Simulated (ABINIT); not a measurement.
## RbBr (Pm-3m): G0W0 in ABINIT against the exchange cutoff

Wanted: the cheapest exchange cutoff that holds the gap of RbBr (Pm-3m).

Main program and level: ABINIT 10.8.3; LDA and many-body steps on it, plane waves.

### 1. The structure

It takes space group Pm-3m (No. 221, cubic). The conventional cell has a = 4.126 Å, b = 4.126 Å, c = 4.126 Å, α = 90.00°, β = 90.00°, γ = 90.00°. Nearest to Rb lie 8 Br at 3.57 Å. Nearest to Br lie 8 Rb at 3.57 Å. Farther neighbours and most contacts between anions are not listed.

The cell and positions are those that the Materials Project relaxed with its own functionals (PBE, PBE+U or r2SCAN), kept fixed. This is not the form that RbBr usually takes at ambient conditions.

### 2. Screening, 4×4×4 mesh, 36 bands, screening to 106.1 eV

This step: ABINIT 10.8.3; RPA screening on LDA, plane waves, norm-conserving pseudopotentials.

The RPA dielectric matrix is built and inverted for each q.

run.abi reads:

```
acell 3*1.0 Angstrom
rprim 
  4.126077300000 0.000000000000 0.000000000000
  0.000000000000 4.126077300000 0.000000000000
  0.000000000000 0.000000000000 4.126077300000
ntypat 2
znucl 37 35
natom 2
typat 1 2
xred 
  0.000000000000 0.000000000000 0.000000000000
  0.500000000000 0.500000000000 0.500000000000
pp_dirpath "pseudos"
pseudos "Rb.upf, Br.upf"
ecut 18
ngkpt 4 4 4
nshiftk 1
shiftk 0 0 0
kptopt 1
chksymbreak 0
istwfk *1
occopt 1
irdwfk 1
optdriver 3
nband 36
ecuteps 3.9
inclvkb 2
awtr 1
symchi 1
indata_prefix "in"
outdata_prefix "out"
tmpdata_prefix "tmp"
```

The run is started by

```sh
OMP_NUM_THREADS=1 mpirun -n 4 abinit run.abi > log
```

Log:

```text
.Version 10.8.3 of ABINIT. v10.8.2 released Aug 2026.

 Symmetries : space group Pm -3 m (#221); Bravais cP (primitive cubic)
[... echo of the input left out ...]
== DATASET  1 ==================================================================
-   mpi_nproc: 4, omp_nthreads: 1 (-1 if OMP is not activated)

--- !DatasetInfo
iteration_state: {dtset: 1, }
dimensions: {natom: 2, nkpt: 10, mband: 36, nsppol: 1, nspinor: 1, nspden: 1, mpw: 1750, }
cutoff_energies: {ecut:  18.0, pawecutdg:  -1.0, }
electrons: {nelect:   1.60000000E+01, charge:   0.00000000E+00, occopt:   1.00000000E+00, tsmear:   1.00000000E-02, }

 SCREENING: Calculation of the susceptibility and dielectric matrices

 Based on a program developped by R.W. Godby, V. Olevano, G. Onida, and L. Reining.
 Incorporated in ABINIT by V. Olevano, G.-M. Rignanese, and M. Torrent.
.Using double precision arithmetic ; gwpc =  8

[... cell and pseudopotentials left out ...]
--------------------------------------------------------------------------------

 ==== K-mesh for the wavefunctions ====
 Number of points in the irreducible wedge :    10
[... list of points left out ...]
 Together with 48 symmetry operations and time-reversal symmetry
 yields    64 points in the full Brillouin Zone.

 ==== Q-mesh for the screening function ====
 Number of points in the irreducible wedge :    10
[... list of points left out ...]
 Together with 48 symmetry operations and time-reversal symmetry
 yields    64 points in the full Brillouin Zone.

 setmesh: FFT mesh size selected  =    24x   24x   24
          total number of points  =        13824

 vcoul_init : cutoff-mode = AUXILIARY_FUNCTION
 q-points for optical limit:   1
     1)      0.000010    0.000020    0.000030

- screening: taking advantage of time-reversal symmetry
- Maximum band index for partially occupied states nbvw = 8
- Remaining bands to be divided among processors   nbcw = 28
- Number of bands treated by each node ~7

 Number of electrons calculated from density =   16.0000; Expected =   16.0000
 average of density, n =  0.033753
 r_s =    1.9196
 omega_plasma =   17.7219 [eV]

 calculating chi0 at frequencies [eV] :
  1    0.000000E+00    0.000000E+00
  2    0.000000E+00    1.772194E+01

--------------------------------------------------------------------------------
  q-point number  1        q = ( 0.000000, 0.000000, 0.000000) [r.l.u.]
--------------------------------------------------------------------------------
[... chi0 elements left out ...]
 For q-point:  0.000010 0.000020 0.000030
  dielectric constant =   2.8649
  dielectric constant without local fields =   3.3957

  Average fulfillment of the sum rule on Im[epsilon] for q-point    1 :     54.02  [%]
[... wings left out ...]
  q-point number  2        q = ( 0.250000, 0.000000, 0.000000) [r.l.u.]
--------------------------------------------------------------------------------
[... chi0 elements left out ...]
  Average fulfillment of the sum rule on Im[epsilon] for q-point    2 :     80.51  [%]

 [... 8 further q-points ...]
```

Run time: 6 s. Hardware: 4 MPI ranks of Arm Neoverse V2, shared host; peak memory 0.43 GiB.

This step gave:

```yaml
eps_infinity_with_local_fields_on_this_mesh_along_the_program_s_q_direction: 2.865
the_same_without_local_fields: 3.396
plasma_frequency: 17.72 eV
plane_waves_in_the_screening_matrix: 179
```

Local fields lower ε∞ by 16 %. On a Γ-centred mesh this coarse the value itself is usually too large, while a short band sum pulls it down.

### 3. 1.8 Ha

This step: G0W0 on LDA, plane waves, norm-conserving pseudopotentials.

Edit run.abi of step 2 so:

```diff
@@ -23,8 +23,17 @@
 irdwfk 1
-optdriver 3
+optdriver 4
 nband 36
+gwcalctyp 0
+ecutsigx 1.8
+symsigma 1
+nkptgw 2
+kptgw 
+  0.5000000000 0.5000000000 0.0000000000
+  0.0000000000 0.0000000000 0.0000000000
+bdgw 
+  6 10
+  6 11
 ecuteps 3.9
-inclvkb 2
-awtr 1
-symchi 1
+irdscr 1
+ppmodel 1
 indata_prefix "in"
```

Log:

```text
.Version 10.8.3 of ABINIT. v10.8.2 released Aug 2026.

 Symmetries : space group Pm -3 m (#221); Bravais cP (primitive cubic)
[... echo of the input left out ...]
== DATASET  1 ==================================================================
-   mpi_nproc: 4, omp_nthreads: 1 (-1 if OMP is not activated)

--- !DatasetInfo
iteration_state: {dtset: 1, }
dimensions: {natom: 2, nkpt: 10, mband: 36, nsppol: 1, nspinor: 1, nspden: 1, mpw: 1750, }
cutoff_energies: {ecut:  18.0, pawecutdg:  -1.0, }
electrons: {nelect:   1.60000000E+01, charge:   0.00000000E+00, occopt:   1.00000000E+00, tsmear:   1.00000000E-02, }

 SIGMA: Calculation of the GW corrections

 Based on a program developped by R.W. Godby, V. Olevano, G. Onida, and L. Reining.
 Incorporated in ABINIT by V. Olevano, G.-M. Rignanese, and M. Torrent.
.Using double precision arithmetic ; gwpc =  8

[... cell and pseudopotentials left out ...]
--------------------------------------------------------------------------------

 ==== K-mesh for the wavefunctions ====
 Number of points in the irreducible wedge :    10
[... list of points left out ...]
 Together with 48 symmetry operations and time-reversal symmetry
 yields    64 points in the full Brillouin Zone.

 ==== Q-mesh for screening function ====
 Number of points in the irreducible wedge :    10
[... list of points left out ...]
 Together with 48 symmetry operations and time-reversal symmetry
 yields    64 points in the full Brillouin Zone.

 vcoul_init : cutoff-mode = AUXILIARY_FUNCTION
 q-points for optical limit:   1
     1)      0.000010    0.000020    0.000030
 setmesh: FFT mesh size selected  =    20x   20x   20
          total number of points  =         8000

 Number of electrons calculated from density =   16.0000; Expected =   16.0000
 average of density, n =  0.033753
 r_s =    1.9196
 omega_plasma =   17.7219 [eV]

 === KS Band Gaps ===
  >>>> For spin  1
   Minimum direct gap =   3.8318 [eV], located at k-point      :   0.0000  0.0000  0.0000
   Fundamental gap    =   3.6730 [eV], Top of valence bands at :   0.5000  0.5000  0.0000
                                       Bottom of conduction at :   0.0000  0.0000  0.0000
 SIGMA fundamental parameters:
 PLASMON POLE MODEL  1
 number of plane-waves for SigmaX                   57
 number of plane-waves for SigmaC and W             57
 number of plane-waves for wavefunctions          1743
 number of bands                                    36
 number of independent spin polarizations            1
 number of spinorial components                      1
 number of k-points in IBZ                          10
 number of q-points in IBZ                          10
 number of symmetry operations                      48
 number of k-points in BZ                           64
 number of q-points in BZ                           64
 number of frequencies for dSigma/dE                 9
 frequency step for dSigma/dE [eV]                0.25
 number of omega for Sigma on real axis              0
 max omega for Sigma on real axis  [eV]           0.00
 zcut for avoiding poles [eV]                     0.10

 EPSILON^-1 parameters (SCR file):
 dimension of the eps^-1 matrix on file            179
 dimension of the eps^-1 matrix used                57
 number of plane-waves for wavefunctions          1743
 number of bands                                    36
 number of q-points in IBZ                          10
 number of frequencies                               2
 number of real frequencies                          1
 number of imag frequencies                          1

 matrix elements of self-energy operator (all in [eV])

 Perturbative Calculation

--- !SelfEnergy_ee
iteration_state: {dtset: 1, }
kpoint     : [   0.500,    0.500,    0.000, ]
spin       : 1
KS_gap     :    4.993
QP_gap     :    7.020
Delta_QP_KS:    2.027
data: !SigmaeeData |
     Band     E0 <VxcDFT>   SigX SigC(E0)      Z dSigC/dE  Sig(E)    E-E0       E
        6  -1.140 -12.018 -15.085   2.549   0.812  -0.231 -12.439  -0.421  -1.561
        7  -1.140 -12.018 -15.085   2.549   0.812  -0.231 -12.439  -0.421  -1.561
        8  -0.062 -12.756 -15.440   2.483   0.818  -0.223 -12.920  -0.164  -0.226
        9   4.931  -7.756  -2.813  -2.778   0.861  -0.162  -5.893   1.863   6.794
       10   5.895  -8.394  -3.243  -2.730   0.859  -0.164  -6.314   2.079   7.974

--- !SelfEnergy_ee
iteration_state: {dtset: 1, }
kpoint     : [   0.000,    0.000,    0.000, ]
spin       : 1
KS_gap     :    3.832
QP_gap     :    5.860
Delta_QP_KS:    2.028
data: !SigmaeeData |
     Band     E0 <VxcDFT>   SigX SigC(E0)      Z dSigC/dE  Sig(E)    E-E0       E
        6  -0.221 -12.661 -15.357   2.477   0.817  -0.223 -12.840  -0.179  -0.399
        7  -0.221 -12.661 -15.357   2.477   0.817  -0.223 -12.840  -0.179  -0.399
        8  -0.221 -12.661 -15.357   2.477   0.817  -0.223 -12.840  -0.179  -0.399
        9   3.611  -7.954  -2.994  -2.810   0.860  -0.162  -6.105   1.850   5.461
       10   5.256  -7.801  -2.919  -2.725   0.860  -0.162  -5.946   1.855   7.111
       11   5.256  -7.801  -2.919  -2.725   0.860  -0.162  -5.946   1.855   7.111

== END DATASET(S) ==============================================================
================================================================================

 -outvars: echo values of variables after computation  --------
           etotal      0.0000000000E+00
            nband          36
             nkpt          10
          spgroup         221
 [... the other variables as echoed above ...]

 Calculation completed.
```

The job ended after 2.2 s (4 MPI ranks; peak memory 0.09 GiB; 8.3 s of CPU time).

This step gave:

| Property | Result |
| --- | --- |
| G0W0 gap on the points computed | 5.687 eV |
| starting gap on the mesh | 3.673 eV |
| k of the valence top | 0.5, 0.5, 0 |
| k of the conduction bottom | 0, 0, 0 |
| Z at the valence top | 0.818 |
| Z at the conduction bottom | 0.86 |
| least direct G0W0 gap on the computed points | 5.86 eV |

### 4. 3.6 Ha

Edit run.abi of step 3 so:

```diff
@@ -26,3 +26,3 @@
 gwcalctyp 0
-ecutsigx 1.8
+ecutsigx 3.6
 symsigma 1
```

Log:

```text
.Version 10.8.3 of ABINIT. v10.8.2 released Aug 2026.

 Symmetries : space group Pm -3 m (#221); Bravais cP (primitive cubic)
[... echo of the input left out ...]
== DATASET  1 ==================================================================
-   mpi_nproc: 4, omp_nthreads: 1 (-1 if OMP is not activated)

--- !DatasetInfo
iteration_state: {dtset: 1, }
dimensions: {natom: 2, nkpt: 10, mband: 36, nsppol: 1, nspinor: 1, nspden: 1, mpw: 1750, }
cutoff_energies: {ecut:  18.0, pawecutdg:  -1.0, }
electrons: {nelect:   1.60000000E+01, charge:   0.00000000E+00, occopt:   1.00000000E+00, tsmear:   1.00000000E-02, }

 SIGMA: Calculation of the GW corrections

 Based on a program developped by R.W. Godby, V. Olevano, G. Onida, and L. Reining.
 Incorporated in ABINIT by V. Olevano, G.-M. Rignanese, and M. Torrent.
.Using double precision arithmetic ; gwpc =  8

[... cell and pseudopotentials left out ...]
--------------------------------------------------------------------------------

 ==== K-mesh for the wavefunctions ====
 Number of points in the irreducible wedge :    10
[... list of points left out ...]
 Together with 48 symmetry operations and time-reversal symmetry
 yields    64 points in the full Brillouin Zone.

 ==== Q-mesh for screening function ====
 Number of points in the irreducible wedge :    10
[... list of points left out ...]
 Together with 48 symmetry operations and time-reversal symmetry
 yields    64 points in the full Brillouin Zone.

 vcoul_init : cutoff-mode = AUXILIARY_FUNCTION
 q-points for optical limit:   1
     1)      0.000010    0.000020    0.000030
 setmesh: FFT mesh size selected  =    24x   24x   24
          total number of points  =        13824

 Number of electrons calculated from density =   16.0000; Expected =   16.0000
[...]
number of omega for Sigma on real axis              0
 max omega for Sigma on real axis  [eV]           0.00
 zcut for avoiding poles [eV]                     0.10

 EPSILON^-1 parameters (SCR file):
 dimension of the eps^-1 matrix on file            179
 dimension of the eps^-1 matrix used               171
 number of plane-waves for wavefunctions          1743
 number of bands                                    36
 number of q-points in IBZ                          10
 number of frequencies                               2
 number of real frequencies                          1
 number of imag frequencies                          1

 matrix elements of self-energy operator (all in [eV])

 Perturbative Calculation

--- !SelfEnergy_ee
iteration_state: {dtset: 1, }
kpoint     : [   0.500,    0.500,    0.000, ]
spin       : 1
KS_gap     :    4.993
QP_gap     :    7.501
Delta_QP_KS:    2.508
data: !SigmaeeData |
     Band     E0 <VxcDFT>   SigX SigC(E0)      Z dSigC/dE  Sig(E)    E-E0       E
        6  -1.140 -12.018 -15.968   2.588   0.807  -0.239 -13.118  -1.099  -2.239
        7  -1.140 -12.018 -15.968   2.588   0.807  -0.239 -13.118  -1.099  -2.239
        8  -0.062 -12.756 -16.421   2.514   0.812  -0.232 -13.690  -0.934  -0.996
[...]
--- !SelfEnergy_ee
iteration_state: {dtset: 1, }
kpoint     : [   0.000,    0.000,    0.000, ]
spin       : 1
KS_gap     :    3.832
QP_gap     :    6.219
Delta_QP_KS:    2.387
data: !SigmaeeData |
     Band     E0 <VxcDFT>   SigX SigC(E0)      Z dSigC/dE  Sig(E)    E-E0       E
[...]
10   5.256  -7.801  -3.232  -2.666   0.860  -0.163  -6.165   1.636   6.892
       11   5.256  -7.801  -3.232  -2.666   0.860  -0.163  -6.165   1.636   6.892

== END DATASET(S) ==============================================================
================================================================================

 -outvars: echo values of variables after computation  --------
           etotal      0.0000000000E+00
            nband          36
             nkpt          10
          spgroup         221
 [... the other variables as echoed above ...]

 Calculation completed.
```

Run time: 3.7 s. Hardware: 4 MPI ranks; peak memory 0.45 GiB; 14 s of CPU time.

Numbers from this step:

```yaml
g0w0_gap_on_the_points_computed: 6.045 eV
starting_gap_on_the_mesh: 3.673 eV
k_of_the_valence_top: 0.5, 0.5, 0
k_of_the_conduction_bottom: 0, 0, 0
z_at_the_valence_top: 0.812
z_at_the_conduction_bottom: 0.859
least_direct_g0w0_gap_on_the_computed_points: 6.220 eV
```

(Continued in part 2 of 2.)

[Paths, hosts, dates, memory and timing lines, banners, echoed tables and standing remarks are left out of the program output.]

[Logs are printed without paths, hosts, clocks, repeated set-up lines and the standing remarks that a program may print on its own settings, such as how far it seeks lower states.]

[Runs of the session that timed out or met a known fault of the program may be left out.]

[Hosts, paths, dates, database ids (printed as entryN), source tags and the programs' standing remarks are cut or masked in the printed files.]

[G0W0 gaps are taken among the corrected bands and points alone; a level outside them can change the order at an edge.]

[Where the unnamed code stands beside ABINIT at settings called matched, ABINIT's density can come from a denser mesh and the files from another edition; pairs whose starting gaps differed by over 0.03 eV were left out, so agreement reads better than it is.]
